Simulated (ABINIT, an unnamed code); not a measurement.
# AlAs (F-43m): Raman and infrared activity, part 2 of 3

Wanted: vibrational spectra of AlAs (F-43m) from linear and non-linear response.

ABINIT 10.8.3; DFT LDA, scalar-relativistic, plane waves, PseudoDojo norm-conserving pseudopotentials.

So far. Step 3 (Ground state): The cell stands at -11 GPa: the relaxation ran with a smoothed cutoff, and the difference is a stress of the finite basis. A stress of this size shows a cutoff too low for these files. Step 5 (Linear response at Γ): The acoustic modes at Γ come out as far as 1.5 cm⁻¹ from zero, where they should vanish, a small numerical error; the Born charges miss their sum rule by 0.0013 e, which is good. The relaxed cell has a = 5.624 Å (conventional setting).

### Step 6. Zone-centre analysis

anaddb reads the merged derivatives, imposes the acoustic sum rule and charge neutrality, and adds the LO-TO term along chosen directions.

The input, anaddb.abi:

```
ddb_filepath "gamma_DDB"
output_file "anaddb.abo"
outdata_prefix "anaddb"
asr 1
chneut 1
enunit 2
eivec 1
nph1l 1
qph1l 0.0 0.0 0.0 1.0
dieflag 1
nph2l 3
qph2l 
    1.0 0.0 0.0 0.0
    0.0 0.0 1.0 0.0
    1.0 1.0 1.0 0.0
nlflag 1
ramansr 1
alphon 1
prtmbm 1
```

The input, mrgddb.in:

```
gamma_DDB
merged
3
dfpt_gammao_DS2_DDB
dfpt_gammao_DS3_DDB
gso_DDB
```

Launch:

```sh
> mrgddb < mrgddb.in > mrgddb.log
> OMP_NUM_THREADS=1 anaddb anaddb.abi > anaddb.log
```

anaddb.abo, the main output file:

```text
[banners, grids, parts of the stress and lines that vanish by symmetry left out]
-outvars_anaddb: echo values of input variables ----------------------

 Flags :
[...]
Dielectric Tensor and Effective Charges
[...]
Effective charge tensors after
[...]
1          1       -0.000000000       -0.000000000       -0.000000000
[...]
1          2        0.000000000       -0.000000000       -0.095054131
[...]
1          3       -0.000000000       -0.095054131       -0.000000000
[...]
2          1        0.000000000        0.000000000        0.000000000
[...]
2          2       -0.000000000        0.000000000        0.095054131
[...]
2          3        0.000000000        0.095054131        0.000000000
[...]
Phonon wavevector (reduced coordinates) :  0.00000  0.00000  0.00000
 Phonon energies in Hartree :
[...]
Phonon energies in meV     :
-  0.000000E+00  0.000000E+00  0.000000E+00  4.449483E+01  4.449483E+01
-  4.449483E+01
 Phonon frequencies in cm-1    :
-  0.000000E+00  0.000000E+00  0.000000E+00  3.588750E+02  3.588750E+02
-  3.588750E+02
 Phonon frequencies in Thz     :
-  0.000000E+00  0.000000E+00  0.000000E+00  1.075880E+01  1.075880E+01
-  1.075880E+01
 Phonon energies in Kelvin  :
-  0.000000E+00  0.000000E+00  0.000000E+00  5.163411E+02  5.163411E+02
-  5.163411E+02
[...]
-  1  0.00000000E+00  0.00000000E+00 -2.32020447E-03
-     0.00000000E+00  0.00000000E+00  0.00000000E+00
-  2  0.00000000E+00  0.00000000E+00 -2.32020396E-03
-     0.00000000E+00  0.00000000E+00  0.00000000E+00
[...]
-  1  0.00000000E+00  2.32020447E-03  0.00000000E+00
-     0.00000000E+00  0.00000000E+00  0.00000000E+00
-  2  0.00000000E+00  2.32020396E-03  0.00000000E+00
-     0.00000000E+00  0.00000000E+00  0.00000000E+00
[...]
-  1  2.32020447E-03  0.00000000E+00  0.00000000E+00
-     0.00000000E+00  0.00000000E+00  0.00000000E+00
-  2  2.32020396E-03  0.00000000E+00  0.00000000E+00
-     0.00000000E+00  0.00000000E+00  0.00000000E+00
[...]
-  1  0.00000000E+00  0.00000000E+00 -3.86630666E-03
-     0.00000000E+00  0.00000000E+00  0.00000000E+00
-  2  0.00000000E+00  0.00000000E+00  1.39237471E-03
-     0.00000000E+00  0.00000000E+00  0.00000000E+00
[...]
-  1  1.19314027E-07  3.86630666E-03  0.00000000E+00
-     0.00000000E+00  0.00000000E+00  0.00000000E+00
-  2  0.00000000E+00 -1.39237471E-03  0.00000000E+00
-     0.00000000E+00  0.00000000E+00  0.00000000E+00
[...]
-  1  3.86630666E-03 -1.19315336E-07  0.00000000E+00
-     0.00000000E+00  0.00000000E+00  0.00000000E+00
-  2 -1.39237471E-03  0.00000000E+00  0.00000000E+00
-     0.00000000E+00  0.00000000E+00  0.00000000E+00
[...]
-     1         -0.000000    -0.000000    -0.000000     0.000000
-     2         -0.000000     0.000000    -0.000000     0.000000
-     3          0.000000     0.000000     0.000000     0.000000
-     4          0.000000     0.000000    -2.727888     2.727888
-     5          0.000000     2.727888     0.000000     2.727888
-     6          2.727888    -0.000000     0.000000     2.727888
[...]
-   1     Real    0.0000E+00  0.0000E+00  0.0000E+00  0.0000E+00  0.0000E+00  0.0000E+00  0.0000E+00
[...]
-   2     Real    0.0000E+00  0.0000E+00  0.0000E+00  0.0000E+00  0.0000E+00  0.0000E+00  0.0000E+00
[...]
-   3     Real    0.0000E+00  0.0000E+00  0.0000E+00  0.0000E+00  0.0000E+00  0.0000E+00  0.0000E+00
[...]
-   4     Real    0.0000E+00  0.0000E+00  1.2566E-04  0.0000E+00  0.0000E+00  0.0000E+00  1.2566E-04
[...]
-   5     Real    0.0000E+00  1.2566E-04  0.0000E+00  0.0000E+00  0.0000E+00  0.0000E+00  1.2566E-04
[...]
-   6     Real    1.2566E-04  0.0000E+00  0.0000E+00  0.0000E+00  0.0000E+00  0.0000E+00  1.2566E-04
[...]
-         0.000000000       0.000000001       0.000000000
-         0.000000001      -0.000000000       0.000000000
[...]
Phonon at Gamma, with non-analyticity in the
[...]
Phonon energies in Hartree :
[...]
Phonon energies in meV     :
-  0.000000E+00  0.000000E+00  0.000000E+00  4.449483E+01  4.449483E+01
-  4.893554E+01
 Phonon frequencies in cm-1    :
-  0.000000E+00  0.000000E+00  0.000000E+00  3.588750E+02  3.588750E+02
-  3.946917E+02
 Phonon frequencies in Thz     :
-  0.000000E+00  0.000000E+00  0.000000E+00  1.075880E+01  1.075880E+01
-  1.183256E+01
 Phonon energies in Kelvin  :
-  0.000000E+00  0.000000E+00  0.000000E+00  5.163411E+02  5.163411E+02
-  5.678733E+02
[...]
-  1  0.00000000E+00  0.00000000E+00 -2.32020447E-03
[...]
-  2  0.00000000E+00  0.00000000E+00 -2.32020396E-03
[...]
Phonon at Gamma, with non-analyticity in the
[...]
Phonon energies in Hartree :
[...]
Phonon energies in meV     :
-  0.000000E+00  0.000000E+00  0.000000E+00  4.449483E+01  4.449483E+01
-  4.893554E+01
 Phonon frequencies in cm-1    :
-  0.000000E+00  0.000000E+00  0.000000E+00  3.588750E+02  3.588750E+02
-  3.946917E+02
 Phonon frequencies in Thz     :
-  0.000000E+00  0.000000E+00  0.000000E+00  1.075880E+01  1.075880E+01
-  1.183256E+01
 Phonon energies in Kelvin  :
-  0.000000E+00  0.000000E+00  0.000000E+00  5.163411E+02  5.163411E+02
-  5.678733E+02
[...]
Phonon at Gamma, with non-analyticity in the
[...]
Phonon energies in Hartree :
[...]
Phonon energies in meV     :
-  0.000000E+00  0.000000E+00  0.000000E+00  4.449483E+01  4.449483E+01
-  4.893554E+01
 Phonon frequencies in cm-1    :
-  0.000000E+00  0.000000E+00  0.000000E+00  3.588750E+02  3.588750E+02
-  3.946917E+02
 Phonon frequencies in Thz     :
-  0.000000E+00  0.000000E+00  0.000000E+00  1.075880E+01  1.075880E+01
-  1.183256E+01
 Phonon energies in Kelvin  :
-  0.000000E+00  0.000000E+00  0.000000E+00  5.163411E+02  5.163411E+02
-  5.678733E+02
[...]
-  1  6.27081896E-07 -2.32020329E-03 -2.23391311E-06
[...]
-  2  6.27052289E-07 -2.32020281E-03 -2.23394208E-06
[...]
-  1  2.32020432E-03  6.26596689E-07  4.59210790E-07
[...]
-  2  2.32020384E-03  6.26626014E-07  4.59240152E-07
[...]
-  1  5.69702677E-04  2.40415271E-03 -2.97385538E-03
[...]
-  2 -2.05167274E-04 -8.65808564E-04  1.07097584E-03
[...]
-  1  3.10499442E-03 -2.04587420E-03 -1.05912022E-03
[...]
-  2 -1.11820300E-03  7.36781569E-04  3.81421427E-04
[...]
-        -0.000000000       0.000000000      -0.000000001
-        -0.000000000      -0.000000001       0.000000000
[...]
-         0.000000000       0.006660847      -0.005384826
-         0.006660847      -0.000000000      -0.001276021
-        -0.005384826      -0.001276021       0.000000000
[...]
-        -0.000000000       0.002372220       0.004582353
-         0.002372220       0.000000000      -0.006954572
-         0.004582353      -0.006954572       0.000000000
[...]
Direction                     Dielectric constant
[...]
0.00000   0.00000   1.00000     11.35772654
   1.00000   1.00000   1.00000     11.35772654
-
```

Read from the output:

* mean static dielectric constant: 11.36
* highest mode moved by the LO-TO term: 394.7 cm⁻¹

No LO-TO term; unit eigenvectors of the mass-weighted matrix, from anaddb's displacements. Modes at Γ, with each element's share of the kinetic energy:

```
mode  frequency (cm⁻¹)  symmetry  Al %  As %
   1               0.0  acoustic    26    74
   2               0.0  acoustic    26    74
   3               0.0  acoustic    26    74
   4             358.9        T2    74    26
   5             358.9        T2    74    26
   6             358.9        T2    74    26
```

Displacements in mode 5 (358.9 cm⁻¹), the largest set to 1:
```
Al1  0.00  1.00  0.00
As2  0.00 -0.36  0.00
```

Trace of the oscillator strength, degenerate modes summed. Infrared lines, with heights relative to the strongest:

| position (cm⁻¹) | lines merged | IR intensity, relative |
| --- | --- | --- |
| 359 | 3 | 100 |

From anaddb's Raman susceptibilities, degenerate modes summed; transverse modes, the longitudinal lines of polar modes are not listed. Raman lines, with heights relative to the strongest:

```csv
position (cm⁻¹),lines merged,"Raman activity (Å⁴/amu), powder, relative"
359,3,100
```

Static dielectric tensor (ions relaxed, fixed cell):

```
11.36  0.00  0.00
 0.00 11.36  0.00
 0.00  0.00 11.36
```

Non-linear optical d (pm/V). Tensor:

```csv
field along,xx,yy,zz,yz,xz,xy
x,0,0,0,34.72,0,0
y,0,0,0,0,34.72,0
z,0,0,0,0,0,34.72
```

The rule moves no optical mode by more than 0.1 cm⁻¹.

### Step 7. Sum rules set otherwise (asr 0)

Without the rule the raw error of the acoustic modes shows.

Changes to anaddb.abi since step 6:

```diff
@@ -3,4 +3,4 @@
 outdata_prefix "anaddb"
-asr 1
-chneut 1
+asr 0
+chneut 0
 enunit 2
```

mrgddb.in is that of step 6.

anaddb.abo, the main output file:

```text
[banners, grids, parts of the stress and lines that vanish by symmetry left out]
-outvars_anaddb: echo values of input variables ----------------------

 Flags :
[...]
Dielectric Tensor and Effective Charges
[...]
Effective charge tensors after
[...]
1          1       -0.000000000       -0.000000000       -0.000000000
[...]
1          2        0.000000000       -0.000000000       -0.095054131
[...]
1          3       -0.000000000       -0.095054131       -0.000000000
[...]
2          1        0.000000000        0.000000000        0.000000000
[...]
2          2       -0.000000000        0.000000000        0.095054131
[...]
2          3        0.000000000        0.095054131        0.000000000
[...]
Phonon wavevector (reduced coordinates) :  0.00000  0.00000  0.00000
 Phonon energies in Hartree :
[...]
Phonon energies in meV     :
-  1.819840E-01  1.819840E-01  1.819840E-01  4.449497E+01  4.449497E+01
-  4.449497E+01
 Phonon frequencies in cm-1    :
-  1.467800E+00  1.467800E+00  1.467800E+00  3.588761E+02  3.588761E+02
-  3.588761E+02
 Phonon frequencies in Thz     :
-  4.400353E-02  4.400353E-02  4.400353E-02  1.075884E+01  1.075884E+01
-  1.075884E+01
 Phonon energies in Kelvin  :
-  2.111836E+00  2.111836E+00  2.111837E+00  5.163427E+02  5.163427E+02
-  5.163427E+02
[...]
-  1  0.00000000E+00  4.13788914E-07  2.32024271E-03
-     0.00000000E+00  0.00000000E+00  0.00000000E+00
-  2  0.00000000E+00  4.13779539E-07  2.32019014E-03
-     0.00000000E+00  0.00000000E+00  0.00000000E+00
[...]
-  1  0.00000000E+00 -2.32024271E-03  4.13788089E-07
-     0.00000000E+00  0.00000000E+00  0.00000000E+00
-  2  0.00000000E+00 -2.32019014E-03  4.13778714E-07
-     0.00000000E+00  0.00000000E+00  0.00000000E+00
[...]
-  1  2.32024274E-03  0.00000000E+00  0.00000000E+00
-     0.00000000E+00  0.00000000E+00  0.00000000E+00
-  2  2.32019018E-03  0.00000000E+00  0.00000000E+00
-     0.00000000E+00  0.00000000E+00  0.00000000E+00
[...]
-  1  0.00000000E+00  0.00000000E+00  3.86628369E-03
-     0.00000000E+00  0.00000000E+00  0.00000000E+00
-  2  0.00000000E+00  0.00000000E+00 -1.39239768E-03
-     0.00000000E+00  0.00000000E+00  0.00000000E+00
[...]
-  1  1.86351086E-07 -3.86628369E-03  0.00000000E+00
-     0.00000000E+00  0.00000000E+00  0.00000000E+00
-  2  0.00000000E+00  1.39239767E-03  0.00000000E+00
-     0.00000000E+00  0.00000000E+00  0.00000000E+00
[...]
-  1  3.86628369E-03  1.86351086E-07  0.00000000E+00
-     0.00000000E+00  0.00000000E+00  0.00000000E+00
-  2 -1.39239767E-03  0.00000000E+00  0.00000000E+00
-     0.00000000E+00  0.00000000E+00  0.00000000E+00
[...]
-     1          0.000000    -0.000000     0.000934     0.000934
-     2          0.000000    -0.000934    -0.000000     0.000934
-     3          0.000934    -0.000000     0.000000     0.000934
-     4         -0.000000    -0.000000     2.728281     2.728281
-     5         -0.000000    -2.728281     0.000000     2.728281
-     6          2.728281     0.000000     0.000000     2.728281
[...]
-   1     Real    0.0000E+00  0.0000E+00  9.3865E-12  0.0000E+00  0.0000E+00  0.0000E+00  9.3865E-12
[...]
-   2     Real    0.0000E+00  9.3865E-12  0.0000E+00  0.0000E+00  0.0000E+00  0.0000E+00  9.3865E-12
[...]
-   3     Real    9.3865E-12  0.0000E+00  0.0000E+00  0.0000E+00  0.0000E+00  0.0000E+00  9.3865E-12
[...]
-   4     Real    0.0000E+00  0.0000E+00  1.2570E-04  0.0000E+00  0.0000E+00  0.0000E+00  1.2570E-04
[...]
-   5     Real    0.0000E+00  1.2570E-04  0.0000E+00  0.0000E+00  0.0000E+00  0.0000E+00  1.2570E-04
[...]
-   6     Real    1.2570E-04  0.0000E+00  0.0000E+00  0.0000E+00  0.0000E+00  0.0000E+00  1.2570E-04
[...]
-        -0.000000000      -0.000000087      -0.000000000
-        -0.000000087       0.000000000      -0.000000000
[...]
Phonon at Gamma, with non-analyticity in the
[...]
Phonon energies in Hartree :
[...]
Phonon energies in meV     :
-  1.819840E-01  1.819840E-01  1.820544E-01  4.449497E+01  4.449497E+01
-  4.893685E+01
 Phonon frequencies in cm-1    :
-  1.467800E+00  1.467800E+00  1.468368E+00  3.588761E+02  3.588761E+02
-  3.947023E+02
 Phonon frequencies in Thz     :
-  4.400353E-02  4.400353E-02  4.402055E-02  1.075884E+01  1.075884E+01
-  1.183288E+01
 Phonon energies in Kelvin  :
-  2.111836E+00  2.111836E+00  2.112653E+00  5.163427E+02  5.163427E+02
-  5.678886E+02
[...]
-  1  0.00000000E+00  4.13591900E-07  2.32024271E-03
[...]
-  2  0.00000000E+00  4.13582529E-07  2.32019014E-03
[...]
Phonon at Gamma, with non-analyticity in the
[...]
Phonon energies in Hartree :
[...]
Phonon energies in meV     :
-  1.819840E-01  1.819840E-01  1.820544E-01  4.449497E+01  4.449497E+01
-  4.893685E+01
 Phonon frequencies in cm-1    :
-  1.467800E+00  1.467800E+00  1.468367E+00  3.588761E+02  3.588761E+02
-  3.947023E+02
 Phonon frequencies in Thz     :
-  4.400353E-02  4.400353E-02  4.402055E-02  1.075884E+01  1.075884E+01
-  1.183288E+01
 Phonon energies in Kelvin  :
-  2.111836E+00  2.111837E+00  2.112653E+00  5.163427E+02  5.163427E+02
-  5.678886E+02
[...]
Phonon at Gamma, with non-analyticity in the
[...]
Phonon energies in Hartree :
[...]
Phonon energies in meV     :
-  1.819840E-01  1.819840E-01  1.820544E-01  4.449497E+01  4.449497E+01
-  4.893685E+01
 Phonon frequencies in cm-1    :
-  1.467800E+00  1.467800E+00  1.468367E+00  3.588761E+02  3.588761E+02
-  3.947023E+02
 Phonon frequencies in Thz     :
-  4.400353E-02  4.400353E-02  4.402055E-02  1.075884E+01  1.075884E+01
-  1.183288E+01
 Phonon energies in Kelvin  :
-  2.111836E+00  2.111836E+00  2.112653E+00  5.163427E+02  5.163427E+02
-  5.678886E+02
[...]
-  1  1.88045396E-03 -1.13880346E-03 -7.41987875E-04
[...]
-  2  1.88041134E-03 -1.13877767E-03 -7.41971077E-04
[...]
-  1  1.33965226E-03  1.33943983E-03  1.33936908E-03
[...]
-  2  1.33976569E-03  1.33955326E-03  1.33948251E-03
[...]
-  1  5.69642509E-04  2.40417584E-03 -2.97381835E-03
[...]
-  2 -2.05150208E-04 -8.65836321E-04  1.07098653E-03
[...]
-  1  3.10498639E-03 -2.04581808E-03 -1.05916831E-03
[...]
-  2 -1.11822519E-03  7.36777889E-04  3.81447305E-04
[...]
-        -0.000000455       0.000000000      -0.000000455
-        -0.000000455      -0.000000455       0.000000000
[...]
-         0.000000000       0.006660804      -0.005384910
-         0.006660804      -0.000000000      -0.001275894
-        -0.005384910      -0.001275894       0.000000000
[...]
-        -0.000000000       0.002372341       0.004582254
-         0.002372341       0.000000000      -0.006954596
-         0.004582254      -0.006954596       0.000000000
[...]
Direction                     Dielectric constant
[...]
0.00000   0.00000   1.00000     11.35826691
   1.00000   1.00000   1.00000     11.35826691
-
```

Zone-centre frequencies as printed; negative means imaginary. Modes:

```
mode  frequency (cm⁻¹)
   1              1.47
   2              1.47
   3              1.47
   4             358.9
   5             358.9
   6             358.9
```

(Continued in part 3 of 3.)

[Host names and launcher messages were left out of these logs when they were recorded.]

[Logs are printed without paths, hosts, clocks, repeated set-up lines and the standing remarks that a program may print on its own settings, such as how far it seeks lower states.]

[Hosts, paths, dates, database ids (printed as entryN), source tags and the programs' standing remarks are cut or masked in the printed files.]
